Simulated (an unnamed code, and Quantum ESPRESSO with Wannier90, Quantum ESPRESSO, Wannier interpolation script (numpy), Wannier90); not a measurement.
# Do two codes agree on the Hall response of CoO?

Aim: run one cell of CoO through two programs and see how far the Hall conductivities agree.

Program: unnamed code, and Quantum ESPRESSO with Wannier90. Level of theory: PBE, plane waves, spinors with spin–orbit coupling; Wannier interpolation. Results are calculated unless marked as measured.

Most raw output is cut from this account.

## Step 1: Starting point

The structure is tetragonal, space group I4/mmm (No. 139). The conventional cell has a = 3.016 Å, b = 3.016 Å, c = 4.214 Å, α = 90.00°, β = 90.00°, γ = 90.00°. Co has 6 O at 2.11 to 2.13 Å nearest. O has 6 Co at 2.11 to 2.13 Å nearest. Farther neighbours and most contacts between anions are not listed.

The cell is taken from the Crystallography Open Database. 

## Step 2: The state with spin–orbit coupling, the unnamed code

Anomalous and spin Hall currents need spin–orbit coupling here, so the states are spinors from the start. The run fixes the density and the energy scale for the windows of the Wannier step. With the coupling on, the direction of the moments lowers the symmetry and decides which components may be finite. A path through the zone is solved too, as a test for the model.

Starting order: parallel moments, majority spin along (0.00, 0.00, 1.00).

File input.yaml:

```yaml
crystal:
  lattice:
    - [-1.508, 1.508, 2.1072475377]
    - [1.508, -1.508, 2.1072475377]
    - [1.508, 1.508, -2.1072475377]
  atoms:
    - { symbol: Co, position: [0.0, 0.0, 0.0], spin: 3.0, spin_axis: [0.0, 0.0, 1.0] }
    - { symbol: O, position: [0.5, 0.5, 0.0] }
kpoints:
  mp_grid: { grid: [10, 10, 10] }
  band_path:
    path:
      - [0.0, 0.0, 0.0]
      - [0.0, 0.0, 0.5]
      - [0.25, 0.25, 0.25]
      - [0.0, 0.5, 0.0]
      - [0.0, 0.0, 0.0]
      - [0.5, 0.5, -0.5]
    npoints: 15
scf:
  occupations: { method: fermi_dirac, width: 0.05 }
  n_extra_bands: 7
  max_iter: 120
  mixing: { algorithm: anderson, beta: 0.3, ndim: 8 }
hamiltonian:
  xc: pbe
  pseudopotentials: { kind: nc_fr }
magnetization:
  noncollinear: true
  spin_orbit: true
basis:
  ecutwfc: 1040.0
output:
  write_bands: true
  eigenvalues: true
checkpoint:
  write: ck
```

Command:

```
dft run input.yaml --threads 2 --pin off --max-ram 6144MiB --backend cpu --events-out ev --progress --plain --runs-dir out
```

Run time: 38 s. Hardware: 2 threads of Arm Neoverse V2, shared host; peak memory 0.53 GiB; 76 s of CPU time.

This step gave:

| Quantity | Value |
| --- | --- |
| Fermi energy | 14.34 eV |
| magnetization | 2.966 μB |

The run ends ferromagnetic, in the typed pattern.

The cutoff lies under the one recommended for these potentials, to save time; total energies need not be converged at it.

## Step 3: The Wannier set

The dense sums are done on a tight-binding model made from this coarse mesh. The frozen window covers the Fermi energy, where the model has to be best; the outer window reaches high to give the trial orbitals states to project on.

Trial orbitals: Co 4s, Co 3d, O 2s and O 2p (20 spinor functions). The windows are counted from the Fermi energy of the run before: outer to 14.1 eV above it, frozen to 1.1 eV.

input.yaml, the sections that differ from step 2:

```yaml
kpoints:
  mp_grid: { grid: [10, 10, 10] }
checkpoint:
  read: ck
  post_process_only: true
output:
  wannier:
    kmesh: [6, 6, 6]
    projections:
      - { species: Co, l: s, shell: 4 }
      - { species: Co, l: d, shell: 3 }
      - { species: O, l: s, shell: 2 }
      - { species: O, l: p, shell: 2 }
    seedname: w
    disentanglement:
      window: [-6.11, 28.48]
      frozen_window: [-6.11, 15.49]
      conv_tol: 1.0e-07
      mix: 0.5
    minimise: true
    conv_tol: 1.0e-05
    max_iter: 1500
    write_tb: true
    ahc: { kmesh: [18, 18, 18], sigma_tolerance_s_per_cm: 50.0 }
# crystal, scf, hamiltonian, magnetization, basis: as in step 2
```

Run time: 55 s. Hardware: 2 threads; peak memory 0.77 GiB.

Numbers from this step:

* gauge-invariant spread: 10.68 Å²
* total spread: 11.98 Å²
* line searches of the spread: 43
* subspace iterations: 25
* mean miss of frozen states between mesh points: 9.93e-4 eV

The run warns that some states missed the solver's threshold; the test on the path below shows whether that reached the model.

## Step 4: Interpolation on dense meshes

The Berry curvature peaks sharply where spin–orbit coupling splits states near the Fermi energy, so the sum is repeated on finer meshes, and a temperature smooths the occupation step.

A script picks the subspace from the projections, lowers the spread by a short descent, and takes spin and orbital operators from the orthonormalised projections. Pairs of states closer than 0.02 eV are damped in the spin and orbital sums (the key broadening serves the optics alone). Meshes are rounded to multiples of the Wannier mesh, and the results are averaged over the point group, which imposes its zeros and equalities. The tops of the windows are set anew from the energies on the Wannier mesh. Vectors are given as (σ_yz, σ_zx, σ_xy). The axis is that of the majority spin, which the programs print as a positive magnetization (up less down electrons); the magnetic moment of electrons points against their spin, so papers that count along it give the other sign.

File berry.in:

```
seed = w
model = projections
fermi_energy = 14.34458
temperature = 200
threads = 2
electrons = 15
moments = -0.000 -0.000 2.535  0.000 0.000 0.663
meshes = 30 30 30  60 60 60  90 90 90
reduce_mesh = true
outer_window = -6.11 28.38
frozen_window = -6.11 15.74
subspace_iterations = 15
spread_steps = 150
start = atomic
broadening = 0.05
plane = -0.5 -0.5 -0.0  1 0 0  0 1 0
plane_points = 61
node_window = 0.2
node_mesh = 14
tight_binding_limit = true
bands_file = bands.tsv
path = 0 0 0  0 -0 0.5  0.25 0.25 0.25  -0 0.5 0  0 0 0  0.5 0.5 -0.5
check_window = 1.4
```

Command:

```
python berry.py berry.in
```

Elapsed: 58 s, on 2 threads; peak memory 0.31 GiB.

The model follows the run's bands within 1.4 eV of the Fermi energy to 7.2 meV r.m.s. and 60 meV at worst, inside the 50 and 400 meV that were set as limits.

On the meshes from coarse to fine the Hall conductivity along the spin axis at 200 K reads -832, -833 and -832 S/cm. The last step changes it by under 1 %, so at the Fermi energy the sum has settled for this model.

On the meshes from coarse to fine the spin Hall component z:xy at 200 K reads -422, -422 and -421 (hbar/e) S/cm. The last step changes it by under 1 %, so at the Fermi energy the sum has settled for this model.

T = 200 K, mesh [90, 90, 90]; the frozen window ends at +1.4 eV, and values beyond are untested. The anomalous Hall conductivity, xy by shift of the Fermi energy, zero at the neutral filling:

```
shift of the Fermi energy (eV)  anomalous Hall conductivity, xy (S/cm)
                         -1.50                                   -16.4
                         -1.40                                   -12.6
                         -1.35                                     8.2
                         -1.25                                   -11.7
                         -1.20                                   -18.5
                         -1.10                                    44.4
                         -1.00                                    68.4
                         -0.95                                    31.3
                         -0.85                                     -13
                         -0.75                                   -30.4
                         -0.70                                   -25.9
                         -0.60                                     7.4
                         -0.55                                     6.4
                         -0.45                                    41.1
                         -0.35                                     166
                         -0.30                                     191
                         -0.20                                     122
                         -0.10                                    -355
                         -0.05                                    -516
                          0.00                                    -832
                          0.05                                    -895
                          0.10                                    -630
                          0.20                                    -111
                          0.30                                    18.8
                          0.35                                    21.8
                          0.45                                    26.4
                          0.55                                    31.5
                          0.60                                    34.2
                          0.70                                    42.6
                          0.75                                      42
                          0.85                                      56
                          0.95                                    74.5
                          1.00                                    83.8
                          1.10                                     148
                          1.20                                      62
                          1.25                                      74
                          1.35                                    67.7
                          1.40                                     103
                          1.50                                    64.4
```

T = 200 K, mesh [90, 90, 90]; the frozen window ends at +1.4 eV, and values beyond are untested. Spin Hall conductivity, z:xy against shift of the Fermi energy, zero at the neutral filling:

shift of the Fermi energy (eV), spin Hall conductivity, z:xy ((hbar/e) S/cm) and a bar from the least value:
```
    -1.50        -25 #########################
    -1.35        -28 #########################
    -1.20        -15 #########################
    -1.05         37 ############################
    -0.95         30 ############################
    -0.80          6 ###########################
    -0.65         -9 ##########################
    -0.50         13 ###########################
    -0.35         64 ##############################
    -0.20        -62 #######################
    -0.05       -266 ###########
     0.00       -421 ##
     0.05       -455 
     0.20        -62 #######################
     0.35          5 ###########################
     0.50          7 ###########################
     0.65         11 ###########################
     0.80         17 ###########################
     0.95         25 ############################
     1.05         41 #############################
     1.20         16 ###########################
     1.35          6 ###########################
     1.50         -1 ##########################
```

## Step 5: Self-consistent run, Quantum ESPRESSO

The second program starts from the same cell and the same pattern of moments (typed as fractions of the valence charge, somewhat larger).

Starting order: parallel moments, majority spin along (0.00, 0.00, 1.00).

File scf.in:

```
&control
  calculation = 'scf', prefix = 'w', outdir = './tmp', pseudo_dir = './pseudo'
/
&system
  ibrav = 0, nat = 2, ntyp = 2
  ecutwfc = 82
  occupations = 'smearing', smearing = 'mv', degauss = 0.009996
  nbnd = 31
  noncolin = .true., lspinorb = .true.
  starting_magnetization(1) = 0.265, angle1(1) = 0.0000, angle2(1) = 0.0000
/
&electrons
  conv_thr = 1e-09, mixing_beta = 0.1, mixing_mode = 'plain', electron_maxstep = 100
/
CELL_PARAMETERS angstrom
 -1.50800000 1.50800000 2.10724754
 1.50800000 -1.50800000 2.10724754
 1.50800000 1.50800000 -2.10724754
ATOMIC_SPECIES
 Co 1.0 Co.upf
 O 1.0 O.upf
ATOMIC_POSITIONS crystal
 Co 0.00000000 0.00000000 0.00000000
 O 0.50000000 0.50000000 0.00000000
K_POINTS automatic
 10 10 10 0 0 0
```

Command:

```
OMP_NUM_THREADS=1 mpirun -n 2 pw.x -nk 2 -in scf.in > scf.out
```

Numbers from this step:

```yaml
fermi_energy: 14.35 eV
magnetization: 0, 0, 2.98 μB
absolute_magnetization: 3 μB
```

The run ends ferromagnetic, in the typed pattern.

## Step 6: Non-self-consistent run

This interface needs every point of a uniform mesh, without symmetry, and many empty states for the outer window.

File nscf.in:

```
&control
  calculation = 'nscf', prefix = 'w', outdir = './tmp', pseudo_dir = './pseudo', verbosity = 'low'
/
&system
  ibrav = 0, nat = 2, ntyp = 2
  ecutwfc = 82
  occupations = 'smearing', smearing = 'mv', degauss = 0.009996
  nbnd = 40
  noncolin = .true., lspinorb = .true.
  starting_magnetization(1) = 0.265, angle1(1) = 0.0000, angle2(1) = 0.0000
  nosym = .true., noinv = .true.
/
&electrons
  conv_thr = 1e-09, mixing_beta = 0.1, mixing_mode = 'plain', electron_maxstep = 100, diago_full_acc = .true.
/
CELL_PARAMETERS angstrom
 -1.50800000 1.50800000 2.10724754
 1.50800000 -1.50800000 2.10724754
 1.50800000 1.50800000 -2.10724754
ATOMIC_SPECIES
 Co 1.0 Co.upf
 O 1.0 O.upf
ATOMIC_POSITIONS crystal
 Co 0.00000000 0.00000000 0.00000000
 O 0.50000000 0.50000000 0.00000000
K_POINTS crystal
216
 0.0000000000 0.0000000000 0.0000000000 0.00462963
 0.0000000000 0.0000000000 0.1666666667 0.00462963
 0.0000000000 0.0000000000 0.3333333333 0.00462963
 ... (the rest of the uniform mesh)
```

Command:

```
OMP_NUM_THREADS=1 mpirun -n 2 pw.x -nk 2 -in nscf.in > nscf.out
```

## Step 7: The interface to Wannier90

Overlaps between neighbouring points give spreads and the position operator; the spin matrices serve the spin current.

File pw2wan.in:

```
&inputpp
  outdir = './tmp', prefix = 'w', seedname = 'w'
  write_mmn = .true., write_amn = .true., write_spn = .true., spn_formatted = .true.
/
```

Command:

```
OMP_NUM_THREADS=1 mpirun -n 2 pw2wannier90.x -in pw2wan.in > pw2wannier90.out
```

## Step 8: Wannier90

Wannier90 first disentangles the subspace, then fixes the gauge.

File w.win:

```
num_wann = 20
num_bands = 32
exclude_bands = 1-8
dis_win_max = 35.76
dis_froz_max = 15.74
dis_num_iter = 200
dis_conv_tol = 1e-7
dis_mix_ratio = 0.8
num_iter = 200
conv_tol = 1e-6
conv_window = 4
num_print_cycles = 50
guiding_centres = true
spinors = true
spn_formatted = true
write_u_matrices = true
begin projections
f=0.000000,0.000000,0.000000:s;d
f=0.500000,0.500000,0.000000:s;p
end projections
begin unit_cell_cart
ang
 -1.50800000 1.50800000 2.10724754
 1.50800000 -1.50800000 2.10724754
 1.50800000 1.50800000 -2.10724754
end unit_cell_cart
begin atoms_frac
Co 0.00000000 0.00000000 0.00000000
O 0.50000000 0.50000000 0.00000000
end atoms_frac
mp_grid = 6 6 6
begin kpoints
 0.0000000000 0.0000000000 0.0000000000
 0.0000000000 0.0000000000 0.1666666667
 0.0000000000 0.0000000000 0.3333333333
 ... (the rest of the uniform mesh)
end kpoints
```

Command:

```
OMP_NUM_THREADS=1 mpirun -n 2 wannier90.x w > wannier90.out
```

This step gave:

```yaml
gauge_invariant_spread: 11.65 Å²
diagonal_spread: 3.17e-6 Å²
off_diagonal_spread: 1.981 Å²
total_spread: 13.63 Å²
```

Interpolated by postw90 (geninterp) along a path through the zone, the model misses the run's bands near the Fermi energy by 8.9 meV r.m.s. (65 meV at most).

(Continued in part 2 of 2.)

[Logs and program files are shortened in this print: banners, set-up blocks, solver, clock and traceback lines can be left out without a mark of their own.]

[Logs are printed without paths, hosts, clocks, repeated set-up lines and the standing remarks that a program may print on its own settings, such as how far it seeks lower states.]

[Hosts, paths, dates, database ids (printed as entryN), source tags and the programs' standing remarks are cut or masked in the printed files.]

[Where a cell is said to come from a database of computed structures, the database is the Materials Project.]

[Lattice constants of own cells that a recipe calls measured were typed without a cited source.]

[This study's Quantum ESPRESSO runs used version 7.5.]
